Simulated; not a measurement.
# The antisite H_Al in AlH3 (R-3c) at charge +1, part 2 of 3

Aim: the structure, spin and electronic states of H_Al in AlH3 (R-3c) with charge +1. The model is a cell of 64 host atoms with 1 Al taken out and 1 H put in.

Plane-wave PAW DFT, LDA and r2SCAN; relaxation and single points of a defect supercell at fixed charge in a uniform background.

So far. Step 2 (Geometry, LDA): Among the atoms that came to bonding distance: H43–H58 0.83 Å (from 1.71); H38–H23 0.80 Å (from 2.44); H28–H56 0.80 Å (from 2.44).

## Step 3: Levels and charges at this geometry

Level of this step: plane-wave PAW DFT, LDA; single point of a charged defect supercell on the structure relaxed with LDA.

Defect states can disperse in a cell of this size, so the energy is taken again at a 2×2×2 shifted mesh, on the relaxed structure. This run also reports how far each state near the gap is spread, and the spin density at the nuclei.

The sampling is now a 2×2×2 shifted mesh.

qp1_M1.point/input.yaml

```yaml
crystal:
  checkpoint: "../qp1_M1.relax_smeared.run"
  host: checkpoint
total_charge: 1
basis:
  ecutwfc: 420
  xc_grid: 2
hamiltonian:
  xc: lda
kpoints:
  mp_grid: { grid: [2, 2, 2], shift: [0.5, 0.5, 0.5] }
magnetization:
  spin_polarized: true
  initial_magnetization: 1
  spin_locking: { lock_magnetization: hard }
scf:
  occupations: { method: fermi_dirac, width: 0.01 }
  max_iter: 60
output:
  forces: true
  eigenvalues: true
  charged_corrections:
    epsilon: [5.15, 5.15, 5.35]
    static_epsilon: [11.67, 11.67, 14.54]
    defect_position: [0.5, 0.5, 0.5]
  eigenstates: { localisation: true }
  populations: true
  efg: {}
  band_densities: [{ bands: [v1, v1] }, { bands: [c1, c1] }]
  write_density: true
  write_potential: true
  volumetric_format: npy
checkpoint:
  write: "../qp1_M1.point.run"
  compress: false
  write_wavefunctions: false
  write_every: 100000
```

Started as:

```
$ dft run input.yaml --threads 2 --pin off --max-ram 3768MiB --backend cpu --events-out ev --progress --plain --runs-dir out
```

Numbers of over 12 decimals in the logs are rounded to 6 here.

What it wrote:

```text
[...]
crystal.checkpoint: the structure is that of <dir>, a `relax` run, at its step 33: its result, under lda at a charge of 1 e; 64 atoms read, 0 with a starting moment; no density is read with it (checkpoint.read); crystal.structure_sha256 for this input is
[...]
Crystal: 64 atoms, lattice volume = 497.759 Å³
Basis set: ecut = 420 eV, 9777 PW (Γ), exchange–correlation on 128×128×128 points (8 copies of the dense FFT grid, shifted against one another)
Bands: 111, of which v1, the nominal top of the filled ones, is band 47 counted from 1 (46 counted from 0)
Symmetry: 1 space group operations
[...]
k-points: 4 of 8 (time reversal used)
[...]
Starting moments: Σ|m| = 1 μB on 64 of 64 sites
[...]
SCF iter   1: F=—  HF=-8470.599160 eV  |F-HF|=—  |Δ(HF+E_count)|=         —  Δρ=4.33e-2 (↑4.18e-2 ↓4.33e-2)  dr2=2.89e1  dr2_m=6.47e-3  M=1.000 μB ∫|m|=1.000 μB  β_m=0.30  ethr=3.10e-3  ⟨swp⟩=5.5  Hψ=4056  notcnv=0  defer=306
[...]
SCF iter   9: F=-8459.880410 eV  HF=-8459.880410 eV  |F-HF|=3.18e-10  |Δ(HF+E_count)|=   1.21e-8  Δρ=2.94e-7 (↑2.94e-7 ↓2.93e-7)  dr2=3.44e-9  dr2_m=1.01e-11  M=1.000 μB ∫|m|=1.003 μB  ethr=7.85e-11  ⟨swp⟩=6.9  Hψ=2791  notcnv=0
SCF 1 converged in 9 iterations: F = -8459.880410 eV  dr2 = 3.44e-9
[...]
SCF converged after 9 iterations
Stability checked in part: among states of this total moment the steps that led to this state did not find it unstable. No probe was made; neither looks for a lower state of another moment (fixed_total_moment; see scf.lower_state_search)
Magnetization: 1.0000 μB (47.0000 up, 46.0000 down)
Absolute magnetization: 1.0034 μB (∫|ρ↑−ρ↓|, with the PAW one-centre terms)
[...]
Per-site moments (μB) at R_I (Å): [(0.010702, 0.711187), (0.00385275, 0.687521), (0.00229918, 0.709418), [... 61 left out ...]
Free energy (F): -8459.880410 eV
[...]
Internal energy: -8459.880368 eV  (E = F + TS)
E sigma→0 (E₀):  -8459.880389 eV
Entropy (-TS):   -0.000042 eV (-0.001 meV/atom)
Fermi energy:    4.512740 (↑ 4.666871, ↓ 3.051652) eV
[...]
--- Forces (eV/Å), atoms counted from 1 ---
  atom   1  Al     0.03732890     0.01630635    -0.08632470
  atom   2  Al     0.03447811    -0.00589832     0.00996238
  [... 10 atoms left out ...]
  atom  13  H     -0.07982158     0.05284650     0.02102001
  [... 7 atoms left out ...]
  atom  21  H     -0.05619989     0.07258994     0.03554508
  [... 1 atom left out ...]
  atom  23  H     -0.06253661    -0.06647938     0.10194152
  [... 4 atoms left out ...]
  atom  28  H      0.03688539    -0.07412596     0.07665324
  [... 9 atoms left out ...]
  atom  38  H      0.01414137    -0.05713296    -0.09294431
  atom  39  H     -0.03558676     0.06762546     0.02405288
  [... 3 atoms left out ...]
  atom  43  H      0.00998546    -0.03494627    -0.02535303
  [... 8 atoms left out ...]
  atom  52  H     -0.05662986     0.01005089    -0.02280877
  [... 3 atoms left out ...]
  atom  56  H     -0.01652778    -0.03344581    -0.15008577
  [... 1 atom left out ...]
  atom  58  H     -0.05364005     0.01348670     0.08094163
  [... 6 atoms left out ...]
  max |Σ_I F_I| component: 3.50e-6 eV/Å
--- PAW observables at the nuclei: V_zz in 10²¹ V/m², potentials from the cell's mean, atoms counted from 1 ---
  [... 24 lines on atoms farther from the defect left out ...]
  atom  13  H  V_zz =    +0.974988   η = 0.0427   by run symmetry: allowed
            electrostatic potential = -39.276944 V   contact ρ = 2.738866 e/Å³   contact ρ_s (e/Å³): all electrons +0.014224, valence +0.014276
  [... 14 lines on atoms farther from the defect left out ...]
  atom  21  H  V_zz =    +0.853090   η = 0.4115   by run symmetry: allowed
[...]
atom  23  H  V_zz =    +2.242856   η = 0.2169   by run symmetry: allowed
[...]
atom  28  H  V_zz =    +2.279124   η = 0.1134   by run symmetry: allowed
[...]
atom  38  H  V_zz =    +2.263264   η = 0.1483   by run symmetry: allowed
[...]
atom  39  H  V_zz =    +1.107179   η = 0.2266   by run symmetry: allowed
[...]
atom  43  H  V_zz =    +1.920870   η = 0.2753   by run symmetry: allowed
[...]
atom  52  H  V_zz =    +0.979648   η = 0.2627   by run symmetry: allowed
[...]
atom  56  H  V_zz =    +2.270752   η = 0.1669   by run symmetry: allowed
[...]
atom  58  H  V_zz =    +1.673221   η = 0.1431   by run symmetry: allowed
[...]
F Makov-Payne    = n/a  (the rows are of the electrons' constant alone; dft place-levels tells what screens the charge)
[...]
--- Band table (eV; the first three rows and the last of 8) ---
[...]
[... further k-points left out ...]
--- Löwdin populations: 64 sites ---
  site symbol       q [e]    m [muB]
     0     Al      2.3814     0.0575
     1     Al      2.3835     0.0186
  [... 10 atoms left out ...]
    12      H      1.2200     0.0052
  [... 7 atoms left out ...]
    20      H      1.1819     0.0016
  [... 1 atom left out ...]
    22      H      0.9294     0.0054
  [... 4 atoms left out ...]
    27      H      0.9312     0.0099
  [... 9 atoms left out ...]
    37      H      0.9317     0.0092
    38      H      1.1809     0.0009
  [... 3 atoms left out ...]
    42      H      1.0026     0.0006
  [... 8 atoms left out ...]
    51      H      1.1877     0.0010
  [... 3 atoms left out ...]
    55      H      0.9421     0.0025
  [... 1 atom left out ...]
    57      H      0.8870     0.0085
  [... 6 atoms left out ...]
  spilling = 0.009560 (of n_electrons = 93.000000)
--- Band densities, each state counted as filled ---
  window                                       electrons  max residual (eV)  cut levels
  bands: [v1, v1]                    1.000000 + 1.000000             1.1e-4           0
  bands: [c1, c1]                    1.000000 + 1.000000             1.5e-4           0
```

Elapsed: 56 s, on 2 threads of Arm Neoverse V2, shared host; peak memory 1.1 GiB; 1.9 min of CPU time.

Under LDA at a 2×2×2 shifted mesh the largest force component on this structure is 0.27 eV/Å, so it isn't at rest in these settings.

States next to the filling edge at the first k-point, on the run's own zero (eigenstates.tsv). The participation number counts the atoms that a state is spread over, of 64; bands count from 0.

| spin | band | energy (eV) | occupation | participation | largest share on | share |
| --- | --- | --- | --- | --- | --- | --- |
| down | 40 | 0.803 | 1.00 | 31.7 | H64 | 0.06 |
| down | 41 | 0.858 | 1.00 | 32.0 | H59 | 0.07 |
| down | 42 | 1.011 | 1.00 | 35.9 | H22 | 0.05 |
| down | 43 | 1.148 | 1.00 | 29.5 | H61 | 0.08 |
| down | 44 | 1.207 | 1.00 | 25.1 | H4 | 0.08 |
| down | 45 | 1.376 | 1.00 | 10.5 | H13 | 0.28 |
| down | 46 | 4.427 | 0.00 | 47.2 | Al17 | 0.04 |
| down | 47 | 4.794 | 0.00 | 57.6 | Al25 | 0.03 |
| down | 48 | 4.877 | 0.00 | 56.1 | Al41 | 0.03 |
| down | 49 | 5.029 | 0.00 | 57.1 | Al57 | 0.03 |
| down | 50 | 5.439 | 0.00 | 44.4 | Al25 | 0.06 |
| up | 41 | 0.829 | 1.00 | 32.1 | H59 | 0.07 |
| up | 42 | 0.982 | 1.00 | 36.0 | H22 | 0.05 |
| up | 43 | 1.120 | 1.00 | 29.2 | H61 | 0.08 |
| up | 44 | 1.181 | 1.00 | 24.9 | H4 | 0.08 |
| up | 45 | 1.349 | 1.00 | 10.3 | H13 | 0.29 |
| up | 46 | 4.336 | 1.00 | 46.0 | Al17 | 0.05 |
| up | 47 | 4.735 | 0.00 | 57.3 | Al25 | 0.03 |
| up | 48 | 4.820 | 0.00 | 55.4 | Al41 | 0.03 |
| up | 49 | 4.984 | 0.00 | 57.0 | Al57 | 0.03 |
| up | 50 | 5.346 | 0.00 | 42.8 | Al25 | 0.07 |
| up | 51 | 5.576 | 0.00 | 51.9 | Al17 | 0.05 |

Löwdin populations of the atoms near the centre, and their excess over far atoms of the same element, which can also hold differences between inequivalent host sites (the log counts sites from 0):

| atom | distance from the centre (Å) | electrons | excess |
| --- | --- | --- | --- |
| H58 | 1.31 | 0.887 | -0.294 |
| H43 | 1.60 | 1.003 | -0.178 |
| H23 | 1.64 | 0.929 | -0.252 |
| H13 | 1.69 | 1.220 | 0.039 |
| H38 | 1.73 | 0.932 | -0.249 |
| H56 | 1.76 | 0.942 | -0.239 |
| H28 | 1.77 | 0.931 | -0.250 |
| H21 | 2.87 | 1.182 | 0.001 |

The atoms' spheres hold 0.27 of the 1 μB, none over 0.02 μB.

Contact couplings A = (2/3) μ0 ge μB gN μN ρs / (2S h), for each element's most abundant magnetic isotope:

| atom | isotope | distance from the centre (Å) | contact spin density (e/Å³) | A (MHz) |
| --- | --- | --- | --- | --- |
| Al10 | 27Al | 4.23 | 1.90 | 328.1 |
| Al17 | 27Al | 3.43 | 1.89 | 325.7 |
| Al50 | 27Al | 4.62 | 1.81 | 312.7 |
| Al25 | 27Al | 3.46 | 1.73 | 299.2 |
| Al57 | 27Al | 5.26 | 1.62 | 279.8 |
| Al1 | 27Al | 5.24 | 1.57 | 271.1 |
| Al34 | 27Al | 4.27 | 1.50 | 259.0 |
| Al18 | 27Al | 4.23 | 1.49 | 257.6 |
| Al42 | 27Al | 4.61 | 1.42 | 244.7 |
| Al49 | 27Al | 3.37 | 1.38 | 237.7 |

Spin density in the bc plane at fractional x = 0.500, through the centre, with atoms of H and Al within 0.45 Å of it.

Ten even steps from '_' (0.00 × 1e-2 e/Å³) to '@' (1.49 × 1e-2 e/Å³), each cell a mean:
```
::::::..____________..::::::::--::____________::==--
--------..____________..::----==--..____________..--
::------::________________::--==--::........______..
__..::::..__________________..::::..______....______
______....__________________________________________
______________________......________________________
__________....__________........____________________
__________..::::..________........______........____
____________::--::..______..........____..--====::..
..__________..::::....______........____..==****==::
....____________....__________........____::++##==::
..::....__________________________..________--++==::
::::--::..__________________________________..::==--
--------::______________________________________::--
::------::..__________......______..--::__________..
__........____________..::....____..==**::__________
________________________..::..______::==--..________
__________________________......______::--::..______
______________________________________..::--::..____
________________........______________..--==++==::__
________________..::----::..____________--**%%##++::
::______________..--======--..__________..++@@@@##==
::..______________::==--------..__________::**%%**--
......____________..::::::::::--..__________--++++::
```
Columns run along b (9.2 Å), rows up along c (9.2 Å). Atoms in or near the plane, at fractional coordinates: H at (0.30, 0.13), H at (0.30, 0.63), H at (0.79, 0.16), H at (0.46, 0.31), H at (0.73, 0.34), H at (0.79, 0.63), Al at (0.00, 0.01), H at (0.21, 0.38), Al at (0.00, 0.51), H at (0.21, 0.89), Al at (0.50, 0.01), H at (0.71, 0.43), H at (0.71, 0.88).

Valence density in the bc plane at fractional x = 0.500, through the centre, with atoms of H and Al within 0.45 Å of it. It is the smooth field of the valence electrons, not physical close to the nuclei.

Ten steps, logarithmic in the rise over the least value, from '_' (0.0 e/Å³) to '@' (1.2 e/Å³), each cell a mean:
```
--==**######++======++++==--==**####**++----==++++==
++++++##%%@@%%**==--==++++++==**##%%%%##++----==++**
****++**##@@@@##++--==++****++++**%%@@@@##==--==++**
**++++==++**####++==--==++++++++++**##%%##++==--==++
++++========++++==--::--========--==++++++++==----==
====----========----::..::------------======--------
==------==++++++==--::......::::----======----======
++==----==**####**==--::______..::==++****++====++++
++==----==**%%%%##**==--::______::==++####**++++++++
++++==----++**%%%%**++==::..__..::--++**%%##****++++
==++++==----==******++--::....::--====++**##****==--
--==++++++==--========--::....--++****++==++****++--
--==++**##**++----------::....--++##%%##++====++++==
++++++##%%%%##++------====--..::++%%@@@@##==--==++**
**++++**##@@@@##++--==++**++--::==##@@@@%%++----++**
++++++++++##%%##++====++****++----**%%@@%%**==--==++
======--====++**++==--==****++==--==**####**==----==
------------======------==++++==----==++++++==------
==--------======------======------==++++++==========
====----==++****++======++====----==**##**++++==++++
++==----==++##%%##**++++++++==------++##%%##**++++++
++++==----==**%%%%##**++++++++==----==**####****++++
==++++==----++**####**======++++==----==++******==--
--==++**++======++****++----==**++++==----==++++==--
```
Columns run along b (9.2 Å), rows up along c (9.2 Å). Atoms in or near the plane, at fractional coordinates: H at (0.30, 0.13), H at (0.30, 0.63), H at (0.79, 0.16), H at (0.46, 0.31), H at (0.73, 0.34), H at (0.79, 0.63), Al at (0.00, 0.01), H at (0.21, 0.38), Al at (0.00, 0.51), H at (0.21, 0.89), Al at (0.50, 0.01), H at (0.71, 0.43), H at (0.71, 0.88).

Electrostatic potential energy in the bc plane at fractional x = 0.500, through the centre, with atoms of H and Al within 0.45 Å of it. With pseudopotentials it is smooth inside the atoms' cores, unlike the true potential.

Values in eV, 13 rows by 16 columns, each cell a mean:
```
-10 -14  -3  -3   5   6   1 -10 -10 -13  -2  -1   6   6   2  -9
 -2  -4   0  -8  -2   6   6   3  -3  -5   0 -10  -2   6   6   4
  6   5   6   6   6   6   7   7   6   5   6   6   5   6   7   7
  7   7   7   7   6   7   7   7   7   7   7   6   6   6   5   6
  3   6   7   5  -6   2   6   7   7   7   7   4  -1   2  -2  -2
-10   0   6   7   2   2   6   7   7   7   6   5   2   0 -11 -11
 -5 -12   1   6   7   7   7   7   7   6   1  -5   4   5  -4 -10
-10 -11  -2  -9   2   6   5   4   6   6   2 -14  -4   6   5  -2
  4   3   4   0   0   6   5   0   1   6   4  -9  -8   5   7   6
  7   7   7   7   7   6   6   5   4   6   6   5   2   5   6   7
  6   7   7   5   4   5   3   4   6   7   7   4   2   4   3   4
 -4   5   7   5  -3  -1  -8 -10  -3   5   7   6   1   1  -8 -10
 -8  -7   4   7   6   2 -10  -8  -9  -6   5   7   6   4  -9  -9
```
Columns run along b (9.2 Å; values clipped at the 3rd and 97th percentile), rows up along c (9.2 Å). Atoms in or near the plane, at fractional coordinates: H at (0.30, 0.13), H at (0.30, 0.63), H at (0.79, 0.16), H at (0.46, 0.31), H at (0.73, 0.34), H at (0.79, 0.63), Al at (0.00, 0.01), H at (0.21, 0.38), Al at (0.00, 0.51), H at (0.21, 0.89), Al at (0.50, 0.01), H at (0.71, 0.43), H at (0.71, 0.88).

(Continued in part 3 of 3.)

[Logs are printed without paths, hosts, clocks, repeated set-up lines and the standing remarks that a program may print on its own settings, such as how far it seeks lower states.]

[Hosts, paths, dates, database ids (printed as entryN), source tags and the programs' standing remarks are cut or masked in the printed files.]

[A defect's name tells the site on which it was built; relaxed atoms can leave that site.]

[For some hosts the program warned that the k-mesh of the response run may be too coarse for force constants and the static dielectric constant; such warnings are not shown here.]
